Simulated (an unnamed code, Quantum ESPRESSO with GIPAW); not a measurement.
# How far relaxation moves the shieldings of ZnCl2, part 2 of 2

Aim: relax the atoms of ZnCl2 and see how far that moves its NMR shieldings.

DFT, LDA, plane-wave PAW (pslibrary 1.0.0 recipes), relaxation.

So far. Step 2 (A first single point): Forces of up to 1.38 eV/Å remain, so this geometry is not at rest at this level. At -10.1 GPa the cell is away from the equilibrium volume of this level: left free, it would shrink.

The database entry behind the starting cell has ideal inner coordinates that were not refined, so it need not match the best structure at ambient conditions.

## 3. Relaxing the atoms

The free atoms are relaxed at fixed cell.

Input file relax.in:

```
&control
  calculation = 'relax'
  prefix = 'x'
  outdir = './tmp/'
  pseudo_dir = './'
  nstep = 50
  forc_conv_thr = 6.0d-04
  etot_conv_thr = 1.0d-05
/
&system
  ibrav = 0
  nat = 3
  ntyp = 2
  ecutwfc = 50
  ecutrho = 330
  nbnd = 13
/
&electrons
  conv_thr = 1.0d-08
  mixing_beta = 0.7
  electron_maxstep = 100
/
&ions
/
ATOMIC_SPECIES
  Zn 65.380 Zn.lda-dn-kjpaw_psl.1.0.0-gipaw.UPF
  Cl 35.450 Cl.lda-n-kjpaw_psl.1.0.0-gipaw.UPF
CELL_PARAMETERS angstrom
  1.88700000 1.08945996 5.92166667
  -1.88700000 1.08945996 5.92166667
  0.00000000 -2.17891992 5.92166667
ATOMIC_POSITIONS crystal
  Zn 0.00000000 0.00000000 0.00000000
  Cl 0.75000000 0.75000000 0.75000000
  Cl 0.25000000 0.25000000 0.25000000
K_POINTS automatic
  5 5 5 0 0 0
```

Started as:

```bash
$ mpirun -np 2 pw.x -nk 2 -in relax.in > relax.out
```

The log of the run:

```text
using ibrav=0 with symmetry is DISCOURAGED, use correct ibrav instead

     bravais-lattice index     =            0
     lattice parameter (alat)  =      11.9238  a.u.
     unit-cell volume          =     492.9183 (a.u.)^3
     number of atoms/cell      =            3
     number of atomic types    =            2
     number of electrons       =        26.00
     number of Kohn-Sham states=           13
     kinetic-energy cutoff     =      50.0000  Ry
     charge density cutoff     =     330.0000  Ry
     scf convergence threshold =      1.0E-08
     mixing beta               =       0.7000
     number of iterations used =            8  plain     mixing
     energy convergence thresh.=      1.0E-05
     force convergence thresh. =      6.0E-04
     Exchange-correlation= SLA-PZ-NOGX-NOGC
                           (   1   1   0   0   0   0   0)
     nstep                     =           50

     celldm(1)=  11.923832  celldm(2)=   0.000000  celldm(3)=   0.000000
     celldm(4)=   0.000000  celldm(5)=   0.000000  celldm(6)=   0.000000

     crystal axes: (cart. coord. in units of alat)
               a(1) = (   0.299058   0.172661   0.938484 )
               a(2) = (  -0.299058   0.172661   0.938484 )
               a(3) = (   0.000000  -0.345322   0.938484 )

     reciprocal axes: (cart. coord. in units 2 pi/alat)
               b(1) = (  1.671918  0.965283  0.355183 )
               b(2) = ( -1.671918  0.965283  0.355183 )
               b(3) = (  0.000000 -1.930565  0.355183 )

     PseudoPot. # 1 for Zn read from file:
     ./Zn.lda-dn-kjpaw_psl.1.0.0-gipaw.UPF

     PseudoPot. # 2 for Cl read from file:
     ./Cl.lda-n-kjpaw_psl.1.0.0-gipaw.UPF

     atomic species   valence    mass     pseudopotential
     Zn               12.00    65.38000     Zn( 1.00)
     Cl                7.00    35.45000     Cl( 1.00)

     12 Sym. Ops., with inversion, found

   Cartesian axes

     site n.     atom                  positions (alat units)
         1        Zn     tau(   1) = (   0.0000000   0.0000000   0.0000000  )
         2        Cl     tau(   2) = (   0.0000000   0.0000000   2.1115896  )
         3        Cl     tau(   3) = (   0.0000000   0.0000000   0.7038632  )

     number of k points=    19
                       cart. coord. in units 2pi/alat
        k(    1) = (   0.0000000   0.0000000   0.0000000), wk =   0.0160000
        k(    2) = (   0.0000000  -0.3861130   0.0710365), wk =   0.0960000
        k(    3) = (   0.0000000  -0.7722260   0.1420731), wk =   0.0960000
        k(    4) = (  -0.3343837  -0.1930565   0.1420731), wk =   0.0960000
        k(    5) = (  -0.3343837  -0.5791695   0.2131096), wk =   0.1920000
        k(    6) = (  -0.3343837   0.9652825  -0.0710365), wk =   0.1920000
        k(    7) = (  -0.3343837   0.5791695   0.0000000), wk =   0.0960000
        k(    8) = (  -0.6687674  -0.3861130   0.2841461), wk =   0.0960000
        k(    9) = (  -0.6687674   1.1583390   0.0000000), wk =   0.0960000
        k(   10) = (   0.0000000   0.0000000   0.2131096), wk =   0.0320000
[...]
k(   15) = (  -0.3343837   1.3513955   0.0710365), wk =   0.1920000
        k(   16) = (  -0.3343837   0.9652825   0.1420731), wk =   0.1920000
        k(   17) = (   1.0031510   0.5791695  -0.2131096), wk =   0.0960000
        k(   18) = (   0.0000000   0.0000000   0.4262192), wk =   0.0320000
        k(   19) = (  -0.0000000   1.5444520   0.1420731), wk =   0.0960000

     Dense  grid:    49973 G-vectors     FFT dimensions: (  72,  72,  72)

     Smooth grid:    23487 G-vectors     FFT dimensions: (  54,  54,  54)

     Check: negative core charge=   -0.000001

     Initial potential from superposition of free atoms

     starting charge      25.9973, renormalised to      26.0000
     Starting wfcs are   17 randomized atomic wfcs

     Self-consistent Calculation

     iteration #  1     ecut=    50.00 Ry     beta= 0.70
     Davidson diagonalization with overlap
     ethr =  1.00E-02,  avg # of iterations =  1.1

     Threshold (ethr) on eigenvalues was too large:
     Diagonalizing with lowered threshold

     Davidson diagonalization with overlap
     ethr =  3.14E-04,  avg # of iterations =  3.2

     total energy              =    -391.82477836 Ry
     estimated scf accuracy    <       0.06842290 Ry

     iteration #  2     ecut=    50.00 Ry     beta= 0.70
     Davidson diagonalization with overlap
     ethr =  2.63E-04,  avg # of iterations =  5.1

     total energy              =    -391.84310670 Ry
     estimated scf accuracy    <       0.03601482 Ry

     iteration #  3     ecut=    50.00 Ry     beta= 0.70
     Davidson diagonalization with overlap
     ethr =  1.39E-04,  avg # of iterations =  3.4

     total energy              =    -391.85008434 Ry
     estimated scf accuracy    <       0.00066489 Ry

     iteration #  4     ecut=    50.00 Ry     beta= 0.70
     Davidson diagonalization with overlap
     ethr =  2.56E-06,  avg # of iterations =  4.3

     total energy              =    -391.85044285 Ry
     estimated scf accuracy    <       0.00024609 Ry

     iteration #  5     ecut=    50.00 Ry     beta= 0.70
     Davidson diagonalization with overlap
     ethr =  9.46E-07,  avg # of iterations =  2.3

     total energy              =    -391.85048295 Ry
[...]
Self-consistent Calculation

[...]
End of self-consistent calculation
     [one-electron energies left out]

!    total energy              =    -391.87741910 Ry
     total all-electron energy =     -5427.779011 Ry
[...]
The total energy is the sum of the following terms:
     one-electron contribution =    -134.87770810 Ry
     hartree contribution      =      87.98602284 Ry
     xc contribution           =     -67.87569446 Ry
     ewald contribution        =    -100.74683154 Ry
     one-center paw contrib.   =    -176.36320784 Ry

     convergence has been achieved in   9 iterations

     Forces acting on atoms (cartesian axes, Ry/au):

[...]
Total force =     0.003402     Total SCF correction =     0.000111
     Energy error            =      2.5E-03 Ry
     Gradient error          =      2.4E-03 Ry/Bohr

     number of scf cycles    =   6
     number of bfgs steps    =   5

     energy             old  =    -391.8749622181 Ry
     energy             new  =    -391.8774190976 Ry

     CASE: energy            _new < energy            _old

     new trust radius        =       0.0182221037 bohr
     new conv_thr            =       0.0000000004 Ry

ATOMIC_POSITIONS (crystal)
[...]
XML data file
     NEW-OLD atomic charge density approx. for the potential

     Check: negative core charge=   -0.000001

     Self-consistent Calculation

[...]
Threshold (ethr) on eigenvalues was too large:
     Diagonalizing with lowered threshold

[...]
total energy              =    -391.87746251 Ry
[...]
total energy              =    -391.87746258 Ry
[...]
iteration #  6     ecut=    50.00 Ry     beta= 0.70
[...]
total energy              =    -391.87746258 Ry
     estimated scf accuracy    <          2.1E-09 Ry

     iteration #  7     ecut=    50.00 Ry     beta= 0.70
     Davidson diagonalization with overlap
     ethr =  7.92E-12,  avg # of iterations =  2.1

     End of self-consistent calculation
     [one-electron energies left out]

!    total energy              =    -391.87746258 Ry
     total all-electron energy =     -5427.779054 Ry
     estimated scf accuracy    <          4.3E-11 Ry

     The total energy is the sum of the following terms:
     one-electron contribution =    -134.09607147 Ry
     hartree contribution      =      87.59537128 Ry
     xc contribution           =     -67.86885586 Ry
     ewald contribution        =    -101.14526443 Ry
     one-center paw contrib.   =    -176.36264210 Ry

     convergence has been achieved in   7 iterations

     Forces acting on atoms (cartesian axes, Ry/au):

[...]
atom    2 type  2   force =     0.00000000   -0.00000000   -0.00012267
     atom    3 type  2   force =     0.00000000   -0.00000000    0.00012267

     Total force =     0.000173     Total SCF correction =     0.000023
     SCF correction compared to forces is large: reduce conv_thr to get better values
     Energy error            =      4.3E-05 Ry
     Gradient error          =      1.2E-04 Ry/Bohr

     number of scf cycles    =   7
     number of bfgs steps    =   6

     energy             old  =    -391.8774190976 Ry
     energy             new  =    -391.8774625814 Ry

     CASE: energy            _new < energy            _old

     new trust radius        =       0.0008842310 bohr
     new conv_thr            =            1.0E-10 Ry

ATOMIC_POSITIONS (crystal)
[...]
Cl               0.7359806618        0.7359806618        0.7359806618
Cl               0.2640193382        0.2640193382        0.2640193382

     XML data file
     NEW-OLD atomic charge density approx. for the potential

     Check: negative core charge=   -0.000001

     Self-consistent Calculation

     iteration #  1     ecut=    50.00 Ry     beta= 0.70
     Davidson diagonalization with overlap
     ethr =  1.00E-06,  avg # of iterations =  2.0

     Threshold (ethr) on eigenvalues was too large:
     Diagonalizing with lowered threshold

     Davidson diagonalization with overlap
     ethr =  1.36E-09,  avg # of iterations =  5.4

     total energy              =    -391.87746339 Ry
     estimated scf accuracy    <       0.00000001 Ry

     iteration #  2     ecut=    50.00 Ry     beta= 0.70
     Davidson diagonalization with overlap
     ethr =  4.77E-11,  avg # of iterations =  3.3

     total energy              =    -391.87746339 Ry
     estimated scf accuracy    <          5.9E-10 Ry

     iteration #  3     ecut=    50.00 Ry     beta= 0.70
     Davidson diagonalization with overlap
     ethr =  2.28E-12,  avg # of iterations =  3.1

     End of self-consistent calculation
     [one-electron energies left out]

!    total energy              =    -391.87746339 Ry
     total all-electron energy =     -5427.779055 Ry
     estimated scf accuracy    <          9.0E-11 Ry

     The total energy is the sum of the following terms:
     one-electron contribution =    -134.13380567 Ry
     hartree contribution      =      87.61418728 Ry
     xc contribution           =     -67.86918102 Ry
     ewald contribution        =    -101.12599447 Ry
     one-center paw contrib.   =    -176.36266951 Ry

     convergence has been achieved in   3 iterations

     Forces acting on atoms (cartesian axes, Ry/au):

     atom    1 type  1   force =    -0.00000000   -0.00000000   -0.00000000
     atom    2 type  2   force =     0.00000000    0.00000000    0.00001139
     atom    3 type  2   force =     0.00000000   -0.00000000   -0.00001139

     Total force =     0.000016     Total SCF correction =     0.000001
     Energy error            =      8.1E-07 Ry
     Gradient error          =      1.1E-05 Ry/Bohr

     bfgs converged in   8 scf cycles and   7 bfgs steps
     (criteria: energy <  1.0E-05 Ry, force <  6.0E-04 Ry/Bohr)

     End of BFGS Geometry Optimization

     Final energy             =    -391.8774633933 Ry

     File ./tmp/x.bfgs deleted, as requested
Begin final coordinates

ATOMIC_POSITIONS (crystal)
Zn               0.0000000000        0.0000000000       -0.0000000000
Cl               0.7359806618        0.7359806618        0.7359806618
Cl               0.2640193382        0.2640193382        0.2640193382
End final coordinates

     XML data file, charge density, pseudopotentials, collected wavefunctions

   JOB DONE.
```

Relaxation path:

```csv
step,energy less that of the first step (eV),largest force (eV/Å)
1,0.0000,1.3781
2,-0.0745,1.2487
3,-0.1479,1.0997
4,-0.2397,0.8589
5,-0.3330,0.4619
6,-0.3664,0.0618
7,-0.3670,0.0032
8,-0.3670,0.0003
```

The atoms that moved most (Å):

```csv
atom,dx,dy,dz,length
Cl2,0.000,0.000,-0.249,0.249
Cl3,0.000,0.000,0.249,0.249
```

The relaxed structure:

```
Zn Cl
1.0
     1.88700    1.08946    5.92167
    -1.88700    1.08946    5.92167
     0.00000   -2.17892    5.92167
Zn Cl
1 2
Direct
  0.00000 0.00000 0.00000
  0.73598 0.73598 0.73598
  0.26402 0.26402 0.26402
```

The relaxation ends 122 meV an atom lower, with a largest force of 2.9e-4 eV/Å.

## 4. Shieldings on the relaxed structure

The current that a uniform magnetic field induces gives the shielding at each nucleus.

pw.x and gipaw.x (a patched development version of Quantum ESPRESSO), LDA, 55 Ry, mesh 6×6×6.

Input file nmr.in:

```
&inputgipaw
  job = 'nmr'
  prefix = 'x'
  tmp_dir = './tmp/'
  restart_mode = 'from_scratch'
  verbosity = 'low'
  q_gipaw = 0.01
  spline_ps = .true.
  conv_threshold = 1.0d-14
  use_nmr_macroscopic_shape = .true.
  pawproj(1) = .true.
  pawproj(2) = .true.
/
```

Started as:

```bash
$ mpirun -np 2 gipaw.x -nk 2 -in nmr.in > nmr.out
```

The log of the run:

```text
[banner, memory and clock lines left out]
[a note of our patched build left out]

     Parallelizing q-star over 1 images

     IMPORTANT: XC functional enforced from input :
     Exchange-correlation= PZ
                           (   1   1   0   0   0   0   0)
     Any further DFT definition will be discarded
     Please, verify this is what you really want

     Check: negative core charge=   -0.000001
[...]
WARNING: some symmetry operations do not permute x, y and z, so the susceptibility and the shape term are
     wrong: all shieldings move alike (in wurtzite BN nosym gave 13 and 6 ppm more at 3 and 6 points an axis).
     Run pw.x with nosym, and raise the mesh until the susceptibility stays

     alpha_pv=     28.0924 eV

     spline_ps is .false., expect some extrapolation errors

     q-space interpolation up to    66.00 Rydberg

     GIPAW job: nmr
     NMR macroscopic correction: yes
             0.6667          0.0000          0.0000
             0.0000          0.6667          0.0000
             0.0000          0.0000          0.6667
[...]
Atom  2  Cl  pos: ( -0.000000 -0.000000  2.072119)  para_oo sigma:          -1.65
[...]
Atom  3  Cl  pos: ( -0.000000 -0.000000  0.743334)  para_oo sigma:          -1.65
[...]
Paramagnetic US L_R Q_R contribution in ppm:

     Atom  1  Zn  pos: (  0.000000  0.000000  0.000000)  para_lq sigma:       -1767.04
[...]
Atom  2  Cl  pos: ( -0.000000 -0.000000  2.072119)  para_lq sigma:         171.68
[...]
Atom  3  Cl  pos: ( -0.000000 -0.000000  0.743334)  para_lq sigma:         171.68
[...]
Total NMR chemical shifts in ppm: ---------------------------------------
     (adopting the Simpson convention for anisotropy and asymmetry)-----------

     Atom  1  Zn  pos: (  0.000000  0.000000  0.000000)  Total sigma:        1615.00
[...]
Zn      1    anisotropy:    -71.18    eta:    0.0000
[...]
Atom  2  Cl  pos: ( -0.000000 -0.000000  2.072119)  Total sigma:         477.18
[...]
Cl      2    anisotropy:   -140.56    eta:    0.0000
[...]
Atom  3  Cl  pos: ( -0.000000 -0.000000  0.743334)  Total sigma:         477.18
[...]
```

Before and after, with the shape term (8.6 ppm in this log) taken off:

```csv
site,atom no.,mean bond before (Å),after (Å),σ_iso before (ppm),after (ppm)
Zn,1,2.634,2.503,1767.6,1606.4
Cl,2,2.634,2.503,405.7,468.5
```

## 5. Summary of results

```
σ_iso of Zn : 1606 ppm
σ_iso of Cl : 468.5 ppm
```

**Reading.** The largest change of shielding is -161.3 ppm, on Zn. The largest move of an atom is 0.249 Å in the cell's frame. This build of gipaw.x prints that it is not audited and that its numbers are no references by themselves. The session's other runs are not shown; 0 of its 10 runs failed.

[Banner, clock, file and message-heading lines were taken out of the pw.x and gipaw.x logs.]

[Logs are printed without paths, hosts, clocks, repeated set-up lines and the standing remarks that a program may print on its own settings, such as how far it seeks lower states.]

[Hosts, paths, dates, database ids (printed as entryN), source tags and the programs' standing remarks are cut or masked in the printed files.]

[This study's Quantum ESPRESSO runs used a patched development version (8.0dev).]
